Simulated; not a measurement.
# A single-molecule junction: 4,4'-bipyridine, between Au (111) faces with adatoms

Aim: how well does this molecule conduct, and through which levels?

The experiment to be reproduced. Break junctions of 4,4'-bipyridine on gold show two conductance states, at 1.6 × 10⁻⁴ and 6 × 10⁻⁴ G0 (Quek et al., Nat. Nanotechnol. (2009), arXiv:0901.1139).

Program: an electronic-structure code. Level of theory: DFT PBE, plane waves, PAW; relaxation of a junction, electrodes held but for their tips, in the first sound run; inputs show where later runs differ. Results are calculated unless marked as measured.

### Step 1. Set-up

The cell holds 94 atoms: 74 Au, 2 N, 10 C and 8 H. Its edges and angles: a = 8.825 Å, b = 8.825 Å, c = 32.818 Å, α = 90.0°, β = 90.0°, γ = 60.0°. Electrodes: Au (111) 3x3 face with an adatom; the apex atoms were set 11.538 Å apart; the free molecule is c1cc(-c2ccncc2)ccn1. Regions: lower lead, 37 atoms (37 Au); bridge, 20 atoms (2 N, 10 C and 8 H); upper lead, 37 atoms (37 Au). The structure is stacked along c, and the current runs across the ab planes.

### Step 2. Relaxing the junction

The bridge and the electrodes' tips relax, while 72 atoms stay at the lead's spacing, so that the ends still repeat as a lead.

Contents of input.yaml:

```yaml
crystal:
  lattice:
    - [8.8246926292, 0.0, 0.0]
    - [4.4123463146, 7.6424079975, 0.0]
    - [0.0, 0.0, 32.8176030935]
  atoms:
    - { symbol: Au, position: [0.722222222, 0.722222222, 0.0] }
    - { symbol: Au, position: [0.722222222, 0.055555556, 0.0] }
    - { symbol: Au, position: [0.722222222, 0.388888889, 0.0] }
    - { symbol: Au, position: [0.055555556, 0.722222222, 0.0] }
    - { symbol: Au, position: [0.055555556, 0.055555556, 0.0] }
    - { symbol: Au, position: [0.055555556, 0.388888889, 0.0] }
    - { symbol: Au, position: [0.388888889, 0.722222222, 0.0] }
    - { symbol: Au, position: [0.388888889, 0.055555556, 0.0] }
    - { symbol: Au, position: [0.388888889, 0.388888889, 0.0] }
    - { symbol: Au, position: [0.833333333, 0.833333333, 0.073185635] }
    - { symbol: Au, position: [0.833333333, 0.166666667, 0.073185635] }
    - { symbol: Au, position: [0.833333333, 0.5, 0.073185635] }
    - { symbol: Au, position: [0.166666667, 0.833333333, 0.073185635] }
    - { symbol: Au, position: [0.166666667, 0.166666667, 0.073185635] }
    - { symbol: Au, position: [0.166666667, 0.5, 0.073185635] }
    - { symbol: Au, position: [0.5, 0.833333333, 0.073185635] }
    - { symbol: Au, position: [0.5, 0.166666667, 0.073185635] }
    - { symbol: Au, position: [0.5, 0.5, 0.073185635] }
    - { symbol: Au, position: [0.944444444, 0.944444444, 0.14637127] }
    - { symbol: Au, position: [0.944444444, 0.277777778, 0.14637127] }
    - { symbol: Au, position: [0.944444444, 0.611111111, 0.14637127] }
    - { symbol: Au, position: [0.277777778, 0.944444444, 0.14637127] }
    - { symbol: Au, position: [0.277777778, 0.277777778, 0.14637127] }
    - { symbol: Au, position: [0.277777778, 0.611111111, 0.14637127] }
    - { symbol: Au, position: [0.611111111, 0.944444444, 0.14637127] }
    - { symbol: Au, position: [0.611111111, 0.277777778, 0.14637127] }
    - { symbol: Au, position: [0.611111111, 0.611111111, 0.14637127] }
    - { symbol: Au, position: [0.055555556, 0.055555556, 0.219556905] }
    - { symbol: Au, position: [0.055555556, 0.388888889, 0.219556905] }
    - { symbol: Au, position: [0.055555556, 0.722222222, 0.219556905] }
[... 7 lines left out ...]
    - { symbol: "N", position: [0.500000661, 0.499997952, 0.355110763] }
    - { symbol: C, position: [0.350070824, 0.56862764, 0.376711769] }
    - { symbol: C, position: [0.343456455, 0.571436543, 0.418929633] }
    - { symbol: C, position: [0.500001497, 0.499995894, 0.441003037] }
    - { symbol: C, position: [0.656546092, 0.428555989, 0.418929472] }
    - { symbol: C, position: [0.649930785, 0.431367015, 0.376711614] }
    - { symbol: C, position: [0.500001848, 0.499995996, 0.48581133] }
    - { symbol: C, position: [0.585106346, 0.571436611, 0.507884703] }
    - { symbol: C, position: [0.581300989, 0.568627721, 0.550102567] }
    - { symbol: "N", position: [0.500001045, 0.499997989, 0.571703602] }
    - { symbol: C, position: [0.418701791, 0.431366989, 0.550102785] }
    - { symbol: C, position: [0.414897217, 0.428556084, 0.507884927] }
    - { symbol: H, position: [0.231054721, 0.62353869, 0.358655431] }
    - { symbol: H, position: [0.21757933, 0.630255364, 0.434198367] }
    - { symbol: H, position: [0.782423514, 0.36973672, 0.434198033] }
    - { symbol: H, position: [0.768946576, 0.376457217, 0.358655125] }
    - { symbol: H, position: [0.652164829, 0.630255221, 0.492615992] }
    - { symbol: H, position: [0.645406145, 0.623538714, 0.568158886] }
    - { symbol: H, position: [0.354596138, 0.376457025, 0.568159329] }
    - { symbol: H, position: [0.347839007, 0.369736769, 0.4926164] }
[... 29 lines left out ...]
    - { symbol: Au, position: [0.611111111, 0.944444444, 0.926814365] }
    - { symbol: Au, position: [0.611111111, 0.277777778, 0.926814365] }
    - { symbol: Au, position: [0.944444444, 0.611111111, 0.926814365] }
    - { symbol: Au, position: [0.944444444, 0.944444444, 0.926814365] }
    - { symbol: Au, position: [0.944444444, 0.277777778, 0.926814365] }
    - { symbol: Au, position: [0.277777778, 0.611111111, 0.926814365] }
    - { symbol: Au, position: [0.277777778, 0.944444444, 0.926814365] }
    - { symbol: Au, position: [0.277777778, 0.277777778, 0.926814365] }
kpoints:
  mp_grid: { grid: [2, 2, 1] }
scf:
  occupations: { method: fermi_dirac, width: 0.1 }
hamiltonian:
  xc: pbe
relax:
  constraints:
    - { sites: [0, 1, 2, 3, 4, 5, 6, 7, 8, 9, 10, 11, 12, 13, 14, 15, 16, 17, 18, 19, 20, 21, 22, 23, 24, 25, 26, 27, 28, 29, 30, 31, 32, 33, 34, 35, 58, 59, 60, 61, 62, 63, 64, 65, 66, 67, 68, 69, 70, 71, 72, 73, 74, 75, 76, 77, 78, 79, 80, 81, 82, 83, 84, 85, 86, 87, 88, 89, 90, 91, 92, 93] }
  f_tol: 0.05
  max_steps: 35
```

Command:

```
> dft run input.yaml --threads 16 --pin off --max-ram 61440MiB --backend cuda --events-out ev --progress --plain --runs-dir out
```

Numbers of over 12 decimals in the logs are rounded to 6 here.

The log of the run:

```text
Warning: the atoms were moved onto the symmetric positions of the space group found under crystal.symmetry.tolerance 1.0e-5 (fractional; no operation is sought that the atoms, as they stand in a round, miss by more than twice it, and no atom is moved by as much as it), and the run uses the moved positions. Before a round's move an operation carried an atom to 5.30e-5 Å from where it should land, the largest such dist [...]
[...]
SCF 1 converged in 14 iterations: F = -976445.701308 eV  dr2 = 7.92e-6
[...]
SCF 2 converged in 5 iterations: F = -976445.755796 eV  dr2 = 7.65e-6
[...]
SCF 3 converged in 6 iterations: F = -976445.788195 eV  dr2 = 2.74e-6
[...]
SCF 4 converged in 7 iterations: F = -976445.809763 eV  dr2 = 1.50e-6
[...]
SCF 5 converged in 5 iterations: F = -976445.819428 eV  dr2 = 1.24e-6
[...]
SCF 6 converged in 6 iterations: F = -976445.832474 eV  dr2 = 2.89e-6
[...]
SCF 7 converged in 8 iterations: F = -976445.836426 eV  dr2 = 1.62e-8
[...]
SCF converged after 8 iterations
[...]
- { symbol: Au, position: [0.722222, 0.388888889, 0.219557] }
    - { symbol: Au, position: [0.722222, 0.722222, 0.219557] }
    - { symbol: Au, position: [0.497336, 0.502574, 0.287031] }
    - { symbol: N, position: [0.498468, 0.500241, 0.354024] }
    - { symbol: C, position: [0.354446, 0.532140, 0.375611] }
    - { symbol: C, position: [0.349580, 0.532195, 0.417857] }
    - { symbol: C, position: [0.497935, 0.499991, 0.441029] }
    - { symbol: C, position: [0.646616, 0.467738, 0.418001] }
    - { symbol: C, position: [0.642281, 0.468058, 0.375762] }
    - { symbol: C, position: [0.497926, 0.500009, 0.485785] }
    - { symbol: C, position: [0.614355, 0.532262, 0.508813] }
    - { symbol: C, position: [0.610339, 0.531942, 0.551053] }
    - { symbol: N, position: [0.498709, 0.499759, 0.572790] }
    - { symbol: C, position: [0.386586, 0.467860, 0.551203] }
    - { symbol: C, position: [0.381775, 0.467805, 0.508957] }
    - { symbol: H, position: [0.239235, 0.560111, 0.357715] }
    - { symbol: H, position: [0.226836, 0.563102, 0.432728] }
    - { symbol: H, position: [0.769139, 0.436846, 0.432977] }
    - { symbol: H, position: [0.757756, 0.439937, 0.357952] }
    - { symbol: H, position: [0.705985, 0.563154, 0.493837] }
    - { symbol: H, position: [0.697694, 0.560063, 0.568863] }
    - { symbol: H, position: [0.299346, 0.439889, 0.569099] }
    - { symbol: H, position: [0.289938, 0.436898, 0.494086] }
    - { symbol: Au, position: [0.499910, 0.497426, 0.639784] }
    - { symbol: Au, position: [0.277777778, 0.277778, 0.707257] }
    - { symbol: Au, position: [0.277777778, 0.611111, 0.707257] }
    - { symbol: Au, position: [0.277777778, 0.944444444, 0.707257] }
    - { symbol: Au, position: [0.611111111, 0.277778, 0.707257] }
    - { symbol: Au, position: [0.611111111, 0.611111, 0.707257] }
    - { symbol: Au, position: [0.611111, 0.944444444, 0.707257] }
    - { symbol: Au, position: [0.944444, 0.277778, 0.707257] }
    - { symbol: Au, position: [0.9444444445, 0.611111, 0.707257] }
    - { symbol: Au, position: [0.944444, 0.944444444, 0.707257] }
    - { symbol: Au, position: [0.388889, 0.388888889, 0.780443] }
    - { symbol: Au, position: [0.388888889, 0.722222, 0.780443] }
    - { symbol: Au, position: [0.388889, 0.055556, 0.780443] }
    - { symbol: Au, position: [0.722222, 0.388888889, 0.780443] }
    - { symbol: Au, position: [0.722222, 0.722222, 0.780443] }
    - { symbol: Au, position: [0.722222, 0.055556, 0.780443] }
    - { symbol: Au, position: [0.055556, 0.388888889, 0.780443] }
    - { symbol: Au, position: [0.055556, 0.722222, 0.780443] }
    - { symbol: Au, position: [0.055556, 0.055556, 0.780443] }
    - { symbol: Au, position: [0.5, 0.5, 0.853629] }
    - { symbol: Au, position: [0.500000, 0.833333333, 0.853629] }
    - { symbol: Au, position: [0.5, 0.166667, 0.853629] }
    - { symbol: Au, position: [0.833333, 0.5, 0.853629] }
    - { symbol: Au, position: [0.833333, 0.833333333, 0.853629] }
    - { symbol: Au, position: [0.833333, 0.166667, 0.853629] }
    - { symbol: Au, position: [0.166667, 0.5, 0.853629] }
    - { symbol: Au, position: [0.166667, 0.833333333, 0.853629] }
    - { symbol: Au, position: [0.166667, 0.166667, 0.853629] }
    - { symbol: Au, position: [0.611111111, 0.611111, 0.926814] }
    - { symbol: Au, position: [0.611111, 0.944444444, 0.926814] }
    - { symbol: Au, position: [0.611111111, 0.277778, 0.926814] }
    - { symbol: Au, position: [0.9444444445, 0.611111, 0.926814] }
    - { symbol: Au, position: [0.944444, 0.944444444, 0.926814] }
    - { symbol: Au, position: [0.944444, 0.277778, 0.926814] }
    - { symbol: Au, position: [0.277777778, 0.611111, 0.926814] }
    - { symbol: Au, position: [0.277777778, 0.944444444, 0.926814] }
    - { symbol: Au, position: [0.277777778, 0.277778, 0.926814] }
```

It took 13 s on 1 × NVIDIA GB200 with 16 threads of Arm Neoverse V2, shared host; peak memory 1.9 GiB; 33 s of CPU time.

Relaxation path:

```csv
step,energy less that of the first step (eV),largest force component (eV/Å)
1,0.0000,0.3724
2,-0.0545,0.2647
3,-0.0869,0.1369
4,-0.1085,0.1542
5,-0.1181,0.1372
6,-0.1312,0.0548
7,-0.1351,0.0445
```

The atoms that moved most (Å):

```csv
atom,dx,dy,dz,length
H57,-0.215,0.513,0.048,0.558
H51,-0.215,-0.513,-0.048,0.558
H52,0.179,0.513,-0.040,0.545
H54,0.179,-0.513,0.040,0.545
H56,-0.208,0.485,0.031,0.528
H50,-0.208,-0.485,-0.031,0.528
H53,0.181,0.485,-0.023,0.518
H55,0.181,-0.485,0.023,0.518
```

Numbers from this step:

```
energy at zero smearing : -976445.2035 eV
```

The largest force component on a free atom ends at 0.044 eV/Å, under the limit of 0.05. The apex atoms end 11.58 Å apart, and their nearest bridge atoms lie at 2.20 Å (Au–N) and 2.20 Å (Au–N).

(Continued in part 2 of 3.)

[Logs are printed without paths, hosts, clocks, repeated set-up lines and the standing remarks that a program may print on its own settings, such as how far it seeks lower states.]

[Hosts, paths, dates, database ids (printed as entryN), source tags and the programs' standing remarks are cut or masked in the printed files.]
